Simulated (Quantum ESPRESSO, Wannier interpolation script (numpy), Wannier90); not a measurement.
# Strain and the Hall conductivities of Zr, part 2 of 2

Aim: follow the Hall conductivities of Zr as the cell is strained.

Quantum ESPRESSO and Wannier90; PBE, plane waves, spinors with spin–orbit coupling; Wannier interpolation.

So far. Step 6 (Sums over the zone): On the meshes from coarse to fine the spin Hall component z:xy at 300 K reads -246, -259 and -249 (hbar/e) S/cm. The last step changes it by about 4 %. Step 7 (The state with spin–orbit coupling, Quantum ESPRESSO): The run, held to time reversal, converged; its Fermi energy lies at 14.17 eV on this program's zero.

**9. Interpolation on dense meshes**

Level of this step: Wannier interpolation of PBE plane-wave DFT on spinors with spin-orbit coupling, PseudoDojo norm-conserving fully relativistic potentials; rigid bands, intrinsic parts (Wannier interpolation script (numpy)).

The same sums are made on Wannier90's model.

File berry.in:

```
seed = w
model = wannier90
reduce_mesh = true
fermi_energy = 14.17313
temperature = 300
threads = 4
electrons = 8
meshes = 25 25 15  50 50 30  70 70 42
outer_window = 8.29 47.04
frozen_window = 8.29 17.17
l_leaves_out = 2 5  # p shells of the metals
broadening = 0.05
```

On the command line:

```bash
> python berry.py berry.in
```

Output:

```text
Wannier interpolation of Berry-phase quantities

 bands 74, functions 36, k-points 75 (5 5 3), neighbours 8
 states in the outer window: 66 to 72; frozen: 14 to 20
 subspace: Omega_I = 41.4276 A^2 [...]; least singular value of the projections 2.57e-02; [...]; share on the trial orbitals 0.9575
 total spread 69.3670 A^2
   n      centre (A)                     spread (A^2)
   1    0.0000    1.9045    1.2353     2.5222
   2    0.0000    1.9045    1.2353     2.5222
   3    0.0000    1.9045    1.2353     2.9296
   4    0.0000    1.9045    1.2353     2.9296
   5    0.0000    1.9243    1.2353     2.6715
   6    0.0000    1.9243    1.2353     2.6715
[...]
sums are averaged over 48 operations of the point group (24 with time reversal)
 Fermi level of the model for 8 electrons at 300 K: 14.1782 eV (+5 meV from the typed one)
 model ready after 5 s

 anomalous Hall conductivity at the Fermi level (S/cm)
   mesh            T = 0: yz          zx          xy    |  T: yz          zx          xy       seconds   points summed
   25   25   15          0.0         0.0         0.0  |         0.0         0.0         0.0       7.6      9375
   50   50   30          0.0         0.0         0.0  |         0.0         0.0         0.0       5.1      6300
   70   70   42          0.0         0.0         0.0  |         0.0         0.0         0.0      11.2     14400
 mesh 25 25 15: spin Hall z:xy x:yz y:zx    -279.7     -16.6      -5.8; orbital    2897.1    5827.7    5134.5; Nernst   0.000   0.000   0.000
 mesh 50 50 30: spin Hall z:xy x:yz y:zx    -310.1     -15.7     -10.1; orbital    2934.4    5875.0    5105.7; Nernst   0.000   0.000   0.000
 mesh 70 70 42: spin Hall z:xy x:yz y:zx    -304.0     -18.3     -11.2; orbital    2920.7    5862.7    5108.0; Nernst   0.000   0.000   0.000
 largest part removed by the averaging on the shifted mesh 25 25 15 (noise of model and mesh): ahc 0, shc 1, ohc 44

 at the Fermi level, T = 300 K: states below 8.001, density of states 1.883 /eV a cell
[...]
plasma energies xx yy zz (eV):    3.997    3.997    3.722
[...]
spin Hall conductivity ((hbar/e) S/cm); rows current, columns field
   x         0.0        0.0        0.0
             0.0        0.0      -18.3
             0.0       11.2        0.0
   y         0.0        0.0       18.3
             0.0        0.0        0.0
           -11.2        0.0        0.0
   z         0.0     -304.0        0.0
           304.0        0.0        0.0
             0.0        0.0        0.0
 orbital (atom-centred) Hall conductivity ((hbar/e) S/cm); rows current, columns field
   x         0.0        0.0        0.0
             0.0        0.0     5862.7
             0.0    -5108.0        0.0
   y         0.0        0.0    -5862.7
             0.0        0.0        0.0
          5108.0        0.0        0.0
   z         0.0     2920.7        0.0
         -2920.7        0.0        0.0
             0.0        0.0        0.0
[...]
done after 29 s
```

Run time: 29 s. Hardware: 4 threads of Arm Neoverse V1, shared host; peak memory 0.42 GiB.

The model follows the run's bands within 1.5 eV of the Fermi energy to 26 meV r.m.s. and 130 meV at worst, inside the 50 and 400 meV that were set as limits.

On the meshes from coarse to fine the spin Hall component z:xy at 300 K reads -280, -310 and -304 (hbar/e) S/cm. The last step changes it by about 2 %.

**10. The other members**

The remaining members follow the same steps, on meshes that follow the cell. Their meshes and the values on the three meshes of the zone sum are listed; a run whose values don't stand shows the reason.

```csv
run,SCF mesh,Wannier mesh,finest sum,spin Hall value on the three meshes
axial strain -0.030,7×7×4,5×5×3,70×70×42,"-251, -274, -270"
axial strain -0.020,7×7×4,5×5×3,70×70×42,"-241, -257, -251"
axial strain -0.010,7×7×4,5×5×3,70×70×42,"-239, -250, -242"
axial strain +0.010,8×8×4,5×5×3,70×70×42,"-246, -267, -255"
axial strain +0.020,8×8×4,5×5×3,70×70×42,"-274, -293, -290"
axial strain +0.030,8×8×4,5×5×3,70×70×42,"-278, -285, -280"
axial strain +0.040,8×8×4,5×5×3,70×70×42,"-316, -291, -291"
```

**11. Side by side**

```csv
run,spin Hall conductivity ((hbar/e) S/cm),"miss along the path near the Fermi energy, r.m.s. (eV)"
unstrained,-249,0.0265
axial strain -0.040,-304,0.0258
axial strain -0.030,-270,0.017
axial strain -0.020,-251,0.0193
axial strain -0.010,-242,0.0258
axial strain +0.010,-255,0.0274
axial strain +0.020,-290,0.0283
axial strain +0.030,-280,0.0311
axial strain +0.040,-291,0.0314
```

The runs together, line y:zx. Table of spin Hall conductivity, y:zx by shift of the Fermi energy, zero at the neutral filling; values in (hbar/e) S/cm:

```csv
shift of the Fermi energy (eV),unstrained,axial strain -0.040,axial strain -0.030,axial strain -0.020,axial strain -0.010,axial strain +0.010
-1.50,263,198,242,258,268,248
-1.40,208,171,178,187,200,209
-1.25,238,276,254,244,246,239
-1.15,411,329,386,406,407,436
-1.00,116,84.8,104,114,114,117
-0.90,58.8,37.7,46.4,53.1,56.9,59.3
-0.80,34.4,17.8,24.5,28.4,31.7,35.7
-0.65,14.2,42.3,17.6,12.8,12.4,15.8
-0.55,10.8,67.8,47.3,22,13.3,9.5
-0.40,96.6,166,200,199,183,49.2
-0.30,139,228,203,203,183,96.9
-0.20,28.1,53.2,42.1,41,36.4,13.6
-0.05,2.3,-4,-1.9,2.8,2.8,-5.8
0.00,1.3,-11.2,-6.1,-1.2,-0.7,-5.8
0.05,2.6,-13.1,-8.7,-4.1,0.3,-3.6
0.20,23.3,-34.4,-12.1,6.9,15.7,13.5
0.30,-64,-51.2,-50.7,-46.6,-50.7,-136
0.40,-141,-96.7,-79.9,-82.4,-96.9,-179
0.55,-227,-314,-249,-188,-168,-224
0.65,-378,-536,-482,-381,-347,-378
0.80,-619,-557,-618,-670,-673,-516
0.90,-662,-487,-548,-622,-679,-634
1.00,-438,-399,-383,-375,-341,-663
1.15,-413,50.5,-85.9,-192,-254,-543
1.25,-370,-243,-321,-331,-343,-370
1.40,-349,-452,-467,-410,-342,-340
1.50,-383,-422,-312,-263,-280,-446
```

The three components z:xy, x:yz and y:zx, in (ħ/e) S/cm:

```csv
run,z:xy,x:yz,y:zx
unstrained,-249,-28,1
axial strain -0.040,-304,-18,-11
axial strain -0.030,-270,-22,-6
axial strain -0.020,-251,-24,-1
axial strain -0.010,-242,-26,-1
axial strain +0.010,-255,-36,-6
axial strain +0.020,-290,-54,-20
axial strain +0.030,-280,-69,-39
axial strain +0.040,-291,-106,-74
```

**12. A fit, tried on a run left out**

If no state crosses the Fermi energy abruptly, the value should move smoothly with the strain ε, and a parabola σ = c0 + c1 ε + c2 ε² should hold the slope and its change. Runs flagged as in doubt, or whose last mesh step exceeds 10 %, are not used. The run “axial strain -0.010” is left out of the fit.

```csv
ε,computed ((hbar/e) S/cm),fit,residual
-0.040,-304,-294,-10
-0.030,-270,-275,5
-0.020,-251,-263,12
0.000,-249,-254,4
0.010,-255,-257,2
0.020,-290,-266,-24
0.030,-280,-281,1
0.040,-291,-301,10
```

Least squares gives c0 = -253.5, c1 = -92.89 and c2 = -27350 (hbar/e) S/cm, with an r.m.s. residual of 11. At ε = -0.010 the fit gives (-253.5) + (-92.89) × (-0.010) + (-27350) × (-0.010)² = -255, and the run left out has -242.

**13. Outcome**

| Property | Result |
| --- | --- |
| spin Hall conductivity z:xy, unstrained | -249 (hbar/e) S/cm |
| spin Hall conductivity z:xy, axial strain -0.040 | -304 (hbar/e) S/cm |
| spin Hall conductivity z:xy, axial strain -0.030 | -270 (hbar/e) S/cm |
| spin Hall conductivity z:xy, axial strain -0.020 | -251 (hbar/e) S/cm |
| spin Hall conductivity z:xy, axial strain -0.010 | -242 (hbar/e) S/cm |
| spin Hall conductivity z:xy, axial strain +0.010 | -255 (hbar/e) S/cm |
| spin Hall conductivity z:xy, axial strain +0.020 | -290 (hbar/e) S/cm |
| spin Hall conductivity z:xy, axial strain +0.030 | -280 (hbar/e) S/cm |
| spin Hall conductivity z:xy, axial strain +0.040 | -291 (hbar/e) S/cm |

In words: The component that moves most, x:yz, spans -106 to -18 (ħ/e) S/cm over the 9 runs whose values stand, and z:xy spans -304 to -242. Atoms moved with the cell and were not relaxed. The residuals aren't small against the spread, which can be noise of the meshes and models or real steps; the runs don't tell which. The fit misses the run left out by 13 (hbar/e) S/cm, against a spread of 62 over the series. All runs share the errors of the recipe, which such a test can't show. Axial strain changes the main axis by the stated share at fixed volume. Only the intrinsic part is computed; wherever there are carriers, scattering adds side-jump and skew parts of either sign.

[Logs and program files are shortened in this print: banners, set-up blocks, solver, clock and traceback lines can be left out without a mark of their own.]

[Logs are printed without paths, hosts, clocks, repeated set-up lines and the standing remarks that a program may print on its own settings, such as how far it seeks lower states.]

[Hosts, paths, dates, database ids (printed as entryN), source tags and the programs' standing remarks are cut or masked in the printed files.]

[Where a cell is said to come from a database of computed structures, the database is the Materials Project.]

[Lattice constants of own cells that a recipe calls measured were typed without a cited source.]

[This study's Quantum ESPRESSO runs used version 7.5.]
